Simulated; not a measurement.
# H2C4SCl2O2 (C2/c) (176 atoms) under strain: runs compared

Aim: relax H2C4SCl2O2 (C2/c) (176 atoms), then change its volume and shape to read moduli from the stress.

Computed with an electronic-structure code: Kohn-Sham DFT, PBE+D3(BJ), PAW (set soft_2), plane waves.

## Step 1: The cell as built

The cell holds 176 atoms: 32 H, 64 C, 16 S, 32 Cl and 32 O. Cell: a = 15.176 Å, b = 10.584 Å, c = 17.490 Å, α = 90.0°, β = 90.3°, γ = 90.0°. It derives from H2C4SCl2O2 (C2/c), repeated 2×1×2. H2C4SCl2O2, space group C2/c, structure from the Crystallography Open Database, 2 x 1 x 2 conventional cells; every coordinate displaced by a Gaussian of 0.01 Å; bonds to H set to neutron lengths (C-H 1.089, N-H 1.015, O-H 0.983, B-H 1.19 Å) where the listed ones are shorter.

What the set-up can't give: Sampling is at Γ alone.

## Step 2: The reference run

The reference is a single point at the end of the relaxation.

Every strained cell starts from the geometry of this run, and its atoms are relaxed with the cell held.

Its input, with most atom lines left out:

```yaml
crystal:
  lattice:
    - [15.39461, 0.00071, -0.11443]
    - [0.00049, 10.29553, 0.00085]
    - [-0.21703, 0.0014, 17.05812]
  atoms:
    - { symbol: H, position: [0.32381, 0.33348, 0.08648] }
    - { symbol: H, position: [0.17695, 0.33319, 0.16335] }
    - { symbol: H, position: [0.07374, 0.8336, 0.08646] }
    - { symbol: H, position: [0.42629, 0.8335, 0.16348] }
    - { symbol: H, position: [0.17655, 0.66672, 0.41343] }
    - { symbol: H, position: [0.32346, 0.66679, 0.33663] }
    - { symbol: H, position: [0.42665, 0.16665, 0.41343] }
    [... atom lines 8 to 176 left out ...]
kpoints:
  mp_grid: { grid: [1, 1, 1] }
hamiltonian:
  xc: pbe
  dispersion: d3bj
scf:
  occupations: { method: fixed }
output:
  forces: true
  stress: true
  populations: intrinsic
  dos:
    method: { smearing: { sigma: 0.15 } }
    de: 0.1
    projected: { site_lists: { C: [C], Cl: [Cl], H: [H], O: [O], S: [S] } }
  eigenvalues: true
  write_density: true
  write_potential: true
  volumetric_format: npy
```

| Item | Value |
| --- | --- |
| free energy per atom | -475.3899 eV/atom |
| r.m.s. force component | 0.00345 eV/Å |
| pressure | -0.004735 GPa |

Filled and empty levels are parted by 2.20 eV at Γ alone; the mesh holds the band edges only if they fold onto it, so the gap at this level can be narrower or closed, while semilocal functionals tend to narrow gaps against experiment.

## Step 3: The runs

Each row is one run, on 4 threads of Arm Neoverse V2, shared host. The free energy is the program's total, comparable only between runs with the same functional, potentials and atoms.

```tsv
run	atoms	outcome	ionic steps, all passes	free energy (eV)	time	host memory (GiB)
Single point at the start	176	converged	-	-83665.324	39 s	3.7
Cell and atoms relaxed	176	converged	9	-83668.616	5.3 min	3.7
Single point at the relaxed geometry	176	converged	-	-83668.616	74 s	4.1
Volume -3 %	176	converged	4	-83668.535	3.5 min	3.9
Volume +3 %	176	converged	4	-83668.549	3.6 min	4.1
Volume -6 %	176	converged	5	-83668.253	4.1 min	3.9
Volume +6 %	176	converged	5	-83668.364	4.6 min	4.2
Volume -10 %	176	converged	6	-83667.458	5.8 min	3.7
Stretched by 1 % along x	176	converged	3	-83668.603	2.9 min	4.1
Compressed by 1 % along x	176	converged	3	-83668.594	2.7 min	4.0
Sheared by 2 % in xy	176	converged	4	-83668.589	3.8 min	4.0
```

In some runs the program notes that the SCF threshold is loose for the stress.

## Step 4: Pressure against volume

Atoms are relaxed at each volume, in the scaled cell.

```tsv
volume change (%)	volume (Å³/atom)	energy change (meV/atom)	pressure (GPa)	largest move on relaxing (Å)	bonds	gap (eV)
-10	13.824	6.58	1.64	0.10	-	2.07
-6	14.439	2.06	0.77	0.07	-	2.13
-3	14.899	0.46	0.32	0.03	-	2.17
+0	15.360	0.00	0.00	-	-	2.20
+3	15.821	0.38	-0.26	0.03	-	2.24
+6	16.282	1.43	-0.44	0.06	-	2.27
```

## Step 5: Uniaxial strain and shear

Stress (GPa, compression positive) less that of the relaxed cell, atoms relaxed:

```tsv
strain	xx	yy	zz	xy	energy change (meV/atom)
stretched by 1 % along x	-0.139	-0.049	-0.012	0.000	0.08
compressed by 1 % along x	0.152	0.049	0.046	0.000	0.12
sheared by 2 % in xy	0.008	0.001	0.016	-0.163	0.15
```

## Step 6: Outcome

The bulk modulus, from the slope of pressure against ln V over the three points nearest the relaxed volume, is 9.64 GPa; a quadratic over all points gives a pressure derivative of about 11. The gap goes from 2.07 eV at the smallest volume to 2.27 eV at the largest, +1.2 eV per unit of ln V by a straight line, on the run's k-points. In the Cartesian axes of the cell, finite differences give C11 = 14.5, C12 = 4.92, C13 = 2.95 and C66 = 8.13 GPa (the shear of 2 % is the engineering strain, εxy = 0.01).

Caveats: Strains are finite and relaxations stop at the force tolerance of the input, which can leave moduli too stiff; they are those of a static cell at zero temperature. Volumes are changed with the cell's shape held, so in an anisotropic solid the modulus lies over the one under free hydrostatic load. The program notes that the SCF threshold of the relaxations is loose for the stress. Forces of over 1 eV/Å at the start, largest on C, show that the listed positions lie far from a minimum at this level.

The DFT runs together took 38 min of wall time.

[Logs are printed without paths, hosts, clocks, repeated set-up lines and the standing remarks that a program may print on its own settings, such as how far it seeks lower states.]

[Hosts, paths, dates, database ids (printed as entryN), source tags and the programs' standing remarks are cut or masked in the printed files.]
